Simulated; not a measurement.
**Magnetic state of GdSi2Rh3 from several starts**

Aim: find out whether GdSi2Rh3 carries moments, and which collinear order costs least.

Calculated with an electronic-structure code; PBEsol with U = 6 eV on Gd f; plane-wave spin-polarised DFT, collinear, default PAW files, self-consistent single point.

Report form: the programs' logs are mostly left out.

**1. Set-up**

It takes space group P6/mmm (No. 191, hexagonal). Conventional cell: a = 5.513 Å, b = 5.513 Å, c = 3.649 Å, α = 90.00°, β = 90.00°, γ = 120.00°. Nearest to Gd lie 6 Si at 3.18 Å and 12 Rh at 3.31 Å. Si has 6 Rh at 2.42 Å and 3 Gd at 3.18 Å and 3 Si at 3.18 Å nearest. Rh has 4 Si at 2.42 Å and 4 Rh at 2.76 Å and 4 Gd at 3.31 Å nearest. Farther neighbours are not listed.

**2. Order 1, typed as ferro +**

The first start has every moment pointing the same way.

input.yaml

```yaml
crystal:
  lattice:
    - [5.5129947586, 0.0, 0.0]
    - [-2.7564973793, 4.7743935119, 0.0]
    - [0.0, 0.0, 3.6489340221]
  atoms:
    - { symbol: Gd, position: [0.0, 0.0, 0.0], spin: 7.0 }
    - { symbol: Si, position: [0.66666667, 0.33333333, 0.0] }
    - { symbol: Si, position: [0.33333333, 0.66666667, 0.0] }
    - { symbol: Rh, position: [0.5, 0.0, 0.5] }
    - { symbol: Rh, position: [0.0, 0.5, 0.5] }
    - { symbol: Rh, position: [0.5, 0.5, 0.5] }
magnetization:
  spin_polarized: true
kpoints:
  mp_grid: { grid: [8, 8, 10] }
hamiltonian:
  xc: pbesol
  hubbard:
    sites: [{ species: Gd, l: f, u_eff: 6.0 }]
    projectors: ortho-atomic
scf:
  occupations: { method: fermi_dirac, width: 0.05 }
  lower_state_search: "off"
checkpoint:
  write: ground.run
  compress: false
  write_wavefunctions: false
  write_every: 100000
output:
  write_density: true
  write_potential: true
  elf: true
  volumetric_format: npy
```

Command:

```
$ dft run input.yaml --threads 4 --pin off --max-ram 8192MiB --backend cpu --events-out ev --progress --plain --runs-dir out
```

The job ended after 12 s (4 threads of Arm Neoverse V2, shared host; peak memory 0.81 GiB).

Site moment by atom:

```
atom  site moment (μB)
 Gd1              7.08
 Si2             -0.01
 Si3             -0.01
 Rh4             -0.04
 Rh5             -0.04
 Rh6             -0.04
```

The run ends ferromagnetic, with moments up to 7.08 μB.

Spin density in the ab plane at fractional z = 0.000, with atoms of Gd and Si within 0.2 Å of it.

Values in e/Å³, 14 rows by 15 columns, each cell a mean:
```
 8  2  0  0  0  0  0  0  0  0  0  0  0  3  9
 1  0  0  0  0  0  0  0  0  0  0  0  0  1  2
 0  0  0  0  0  0  0  0  0  0  0  0  0  0  0
 0  0  0  0  0  0  0  0  0  0  0  0  0  0  0
 0  0  0  0  0  0  0  0  0  0  0  0  0  0  0
 0  0  0  0  0  0  0  0  0  0  0  0  0  0  0
 0  0  0  0  0  0  0  0  0  0  0  0  0  0  0
 0  0  0  0  0  0  0  0  0  0  0  0  0  0  0
 0  0  0  0  0  0  0  0  0  0  0  0  0  0  0
 0  0  0  0  0  0  0  0  0  0  0  0  0  0  0
 0  0  0  0  0  0  0  0  0  0  0  0  0  0  0
 0  1  0  0  0  0  0  0  0  0  0  0  0  0  0
 5  5  1  0  0  0  0  0  0  0  0  0  0  0  2
14  6  1  0  0  0  0  0  0  0  0  0  0  1  8
```
Columns run along a (5.5 Å), rows up along b (5.5 Å). Atoms in or near the plane, at fractional coordinates: Gd at (0.00, 0.00), Si at (0.67, 0.33), Si at (0.33, 0.67).

Valence density in the ab plane at fractional z = 0.000, with atoms of Gd and Si within 0.2 Å of it. It is the smooth field of the valence electrons, not physical close to the nuclei.

Ten steps, logarithmic in the rise over the least value, from '_' (0 e/Å³) to '@' (13 e/Å³), each cell a mean:
```
@@##==..__..........__..++%%@@
**==..__..::::::....__::++####
::......::::::::::..__..--====
____..::::....::::..____......
__..::::____..::....__________
....::::....::::..............
..::::::::::::......::::::::..
................::::::::::::..
..............::::..__..::::..
____..______..::::____::::..__
..::::..____..::::..::::......
++**++--......::::::::......--
%%%%**--..__....::....__..==##
@@@@**::____........__..--##@@
```
Columns run along a (5.5 Å), rows up along b (5.5 Å). Atoms in or near the plane, at fractional coordinates: Gd at (0.00, 0.00), Si at (0.67, 0.33), Si at (0.33, 0.67).

ELF in the ab plane at fractional z = 0.000, with atoms of Gd and Si within 0.2 Å of it. It is the smooth field of the valence electrons, not physical close to the nuclei.

Values, 14 rows by 15 columns, each cell a mean:
```
0.64 0.80 0.47 0.12 0.19 0.34 0.40 0.42 0.39 0.30 0.14 0.16 0.61 0.82 0.60
0.78 0.48 0.14 0.19 0.41 0.54 0.58 0.58 0.51 0.34 0.12 0.20 0.63 0.82 0.83
0.29 0.11 0.20 0.45 0.55 0.48 0.45 0.53 0.55 0.35 0.12 0.13 0.38 0.57 0.53
0.10 0.22 0.46 0.52 0.33 0.26 0.25 0.45 0.54 0.34 0.14 0.08 0.10 0.12 0.09
0.25 0.41 0.56 0.41 0.31 0.42 0.29 0.55 0.49 0.31 0.22 0.18 0.17 0.17 0.19
0.33 0.48 0.58 0.37 0.24 0.30 0.52 0.54 0.38 0.34 0.40 0.45 0.46 0.42 0.35
0.35 0.49 0.58 0.50 0.46 0.55 0.53 0.39 0.38 0.50 0.56 0.55 0.57 0.54 0.40
0.34 0.44 0.53 0.54 0.53 0.47 0.36 0.38 0.54 0.54 0.36 0.33 0.51 0.57 0.41
0.28 0.29 0.31 0.31 0.30 0.29 0.35 0.52 0.53 0.31 0.33 0.27 0.50 0.55 0.37
0.13 0.10 0.09 0.09 0.13 0.23 0.43 0.56 0.35 0.30 0.34 0.34 0.54 0.45 0.24
0.16 0.28 0.27 0.14 0.09 0.21 0.47 0.55 0.38 0.30 0.38 0.52 0.46 0.22 0.09
0.70 0.77 0.69 0.36 0.10 0.20 0.46 0.58 0.58 0.57 0.56 0.44 0.20 0.12 0.39
0.77 0.81 0.79 0.42 0.10 0.21 0.40 0.49 0.51 0.48 0.38 0.19 0.13 0.48 0.80
0.26 0.73 0.74 0.28 0.10 0.23 0.32 0.35 0.35 0.31 0.21 0.10 0.37 0.79 0.63
```
Columns run along a (5.5 Å), rows up along b (5.5 Å). Atoms in or near the plane, at fractional coordinates: Gd at (0.00, 0.00), Si at (0.67, 0.33), Si at (0.33, 0.67).

**3. Start 2: antiferro q=(0,1/2,1/2) +−**

Wavevectors q are in fractions of the reciprocal vectors of the first cell as typed.

Now an order with opposed moments, at the same cutoff and smearing.

The cell is doubled to 12 atoms to hold this order.

input.yaml, the sections that differ from step 2:

```yaml
crystal:
  lattice:
    - [5.5129947586, 0.0, 0.0]
    - [-5.5129947586, 9.5487870238, 0.0]
    - [-2.7564973793, 4.7743935119, 3.6489340221]
  atoms:
    - { symbol: Gd, position: [0.0, 0.0, 0.0], spin: 7.0 }
    - { symbol: Gd, position: [0.0, 0.5, 0.0], spin: -7.0 }
    - { symbol: Si, position: [0.66666667, 0.166666665, 0.0] }
    - { symbol: Si, position: [0.66666667, 0.666666665, 0.0] }
    - { symbol: Si, position: [0.33333333, 0.333333335, 0.0] }
    - { symbol: Si, position: [0.33333333, 0.833333335, 0.0] }
    - { symbol: Rh, position: [0.5, 0.75, 0.5] }
    - { symbol: Rh, position: [0.5, 0.25, 0.5] }
    - { symbol: Rh, position: [0.0, 0.0, 0.5] }
    - { symbol: Rh, position: [0.0, 0.5, 0.5] }
    - { symbol: Rh, position: [0.5, 0.0, 0.5] }
    - { symbol: Rh, position: [0.5, 0.5, 0.5] }
kpoints:
  mp_grid: { grid: [10, 10, 10] }
# magnetization, hamiltonian, scf, checkpoint: as in step 2
# output: removed
```

The job ended after 2.3 min (4 threads; peak memory 5 GiB; 9.3 min of CPU time).

Site moment by atom:

```
atom  site moment (μB)
 Gd1              7.07
 Gd2             -7.07
 Si3              0.00
 Si4              0.00
 Si5              0.00
 Si6              0.00
 Rh7              0.00
 Rh8              0.00
 Rh9              0.00
Rh10              0.00
Rh11              0.00
Rh12              0.00
```

The run ends antiferromagnetic, with moments up to 7.07 μB, 0.373 meV an atom below the first run in free energy.

**4. Order 3, typed as antiferro q=(0,1/2,0) +−**

A self-consistent run from these starting moments shows which magnetic state they lead to.

The cell is doubled to 12 atoms to hold this order.

This run holds the same structure in another cell (c 6.611 → 3.649 Å, α 33.5 → 90.0°, β 114.6 → 90.0°).

input.yaml, the sections that differ from step 3:

```yaml
crystal:
  lattice:
    - [5.5129947586, 0.0, 0.0]
    - [-5.5129947586, 9.5487870238, 0.0]
    - [0.0, 0.0, 3.6489340221]
  atoms:
    - { symbol: Gd, position: [0.0, 0.0, 0.0], spin: 7.0 }
    - { symbol: Gd, position: [0.0, 0.5, 0.0], spin: -7.0 }
    - { symbol: Si, position: [0.66666667, 0.166666665, 0.0] }
    - { symbol: Si, position: [0.66666667, 0.666666665, 0.0] }
    - { symbol: Si, position: [0.33333333, 0.333333335, 0.0] }
    - { symbol: Si, position: [0.33333333, 0.833333335, 0.0] }
    - { symbol: Rh, position: [0.5, 0.0, 0.5] }
    - { symbol: Rh, position: [0.5, 0.5, 0.5] }
    - { symbol: Rh, position: [0.0, 0.25, 0.5] }
    - { symbol: Rh, position: [0.0, 0.75, 0.5] }
    - { symbol: Rh, position: [0.5, 0.25, 0.5] }
    - { symbol: Rh, position: [0.5, 0.75, 0.5] }
kpoints:
  mp_grid: { grid: [8, 4, 10] }
# magnetization, hamiltonian, scf, checkpoint: as in step 3
```

Elapsed: 77 s, on 4 threads; peak memory 2.6 GiB; 5.1 min of CPU time.

Site moment by atom:

```
atom  site moment (μB)
 Gd1              7.07
 Gd2             -7.07
 Si3              0.00
 Si4              0.00
 Si5              0.00
 Si6              0.00
 Rh7             -0.02
 Rh8              0.02
 Rh9              0.00
Rh10              0.00
Rh11              0.00
Rh12              0.00
```

The run ends antiferromagnetic, with moments up to 7.07 μB, 0.379 meV an atom above the first run in free energy.

**5. Order 4, typed as antiferro q=(0,0,1/2) +−**

This order needs a doubled cell of 12 atoms.

This run holds the same structure in another cell (b 11.026 → 5.513 Å, c 3.649 → 7.298 Å).

input.yaml, the sections that differ from step 4:

```yaml
crystal:
  lattice:
    - [5.5129947586, 0.0, 0.0]
    - [-2.7564973793, 4.7743935119, 0.0]
    - [0.0, 0.0, 7.2978680442]
  atoms:
    - { symbol: Gd, position: [0.0, 0.0, 0.0], spin: 7.0 }
    - { symbol: Gd, position: [0.0, 0.0, 0.5], spin: -7.0 }
    - { symbol: Si, position: [0.66666667, 0.33333333, 0.0] }
    - { symbol: Si, position: [0.66666667, 0.33333333, 0.5] }
    - { symbol: Si, position: [0.33333333, 0.66666667, 0.0] }
    - { symbol: Si, position: [0.33333333, 0.66666667, 0.5] }
    - { symbol: Rh, position: [0.5, 0.0, 0.25] }
    - { symbol: Rh, position: [0.5, 0.0, 0.75] }
    - { symbol: Rh, position: [0.0, 0.5, 0.25] }
    - { symbol: Rh, position: [0.0, 0.5, 0.75] }
    - { symbol: Rh, position: [0.5, 0.5, 0.25] }
    - { symbol: Rh, position: [0.5, 0.5, 0.75] }
kpoints:
  mp_grid: { grid: [8, 8, 5] }
# magnetization, hamiltonian, scf, checkpoint: as in step 4
```

Elapsed: 11 s, on 4 threads; peak memory 1.4 GiB.

The run ends antiferromagnetic, with moments up to 7.07 μB, 0.631 meV an atom above the first run in free energy.

**6. The states side by side**

Lowest of the starts tried; no proof of the ground state. Ranking, by row:

```
               typed order        final state  order kept  energy over the lowest (meV an atom)  energy (meV a magnetic atom)  largest moment (μB)  net moment (μB a cell)  atoms
antiferro q=(0,1/2,1/2) +-  antiferromagnetic         yes                                     0                             0                7.074                       0     12
                   ferro +      ferromagnetic         yes                                 0.373                         2.235                7.079                   7.067      6
  antiferro q=(0,1/2,0) +-  antiferromagnetic         yes                                 0.752                          4.51                7.071                       0     12
  antiferro q=(0,0,1/2) +-  antiferromagnetic         yes                                 1.003                          6.02                7.068                       0     12
```

**7. Outcome**

* lowest state found: antiferromagnetic (typed antiferro q=(0,1/2,1/2) +−)
* largest site moment in that state: 7.07 μB
* net moment a cell in that state: 0 μB
* next state: ferromagnetic, 2.24 meV a magnetic atom higher

**Reading.** Of the runs that finished, the antiferromagnetic state from the start «antiferro q=(0,1/2,1/2) +−» lies lowest, with moments up to 7.07 μB, 2.2 meV a magnetic atom below the next, a ferromagnetic state. The moments on Gd change by no more than 1 % between the orders, so they keep their size. These are free energies at a smearing of 0.05 eV; extrapolated to zero width the step to the next state is 3.17 meV a magnetic atom.

To bear in mind: The k meshes of the cells are not all equivalent, which blurs small differences. Only free energies at a smearing of 0.05 eV are compared; with states at the Fermi level the differences shift at zero width. Only 4 distinct end states were reached, which is no proof of the ground state: further patterns and wavevectors are not in the ranking. The cell is a computed entry of a database, at its computed volume; whether it is the phase that this substance takes at low temperature was not checked, so the results belong to this structure alone. The program's own search for lower states was off in the run that this rests on. The 4f shell is half filled, so it carries no orbital moment to first order.

[Logs and program files are shortened in this print: banners, set-up blocks, solver, clock and traceback lines can be left out without a mark of their own.]

[Logs are printed without paths, hosts, clocks, repeated set-up lines and the standing remarks that a program may print on its own settings, such as how far it seeks lower states.]

[Hosts, paths, dates, database ids (printed as entryN), source tags and the programs' standing remarks are cut or masked in the printed files.]

[Where a cell is said to come from a database of computed structures, the database is the Materials Project.]
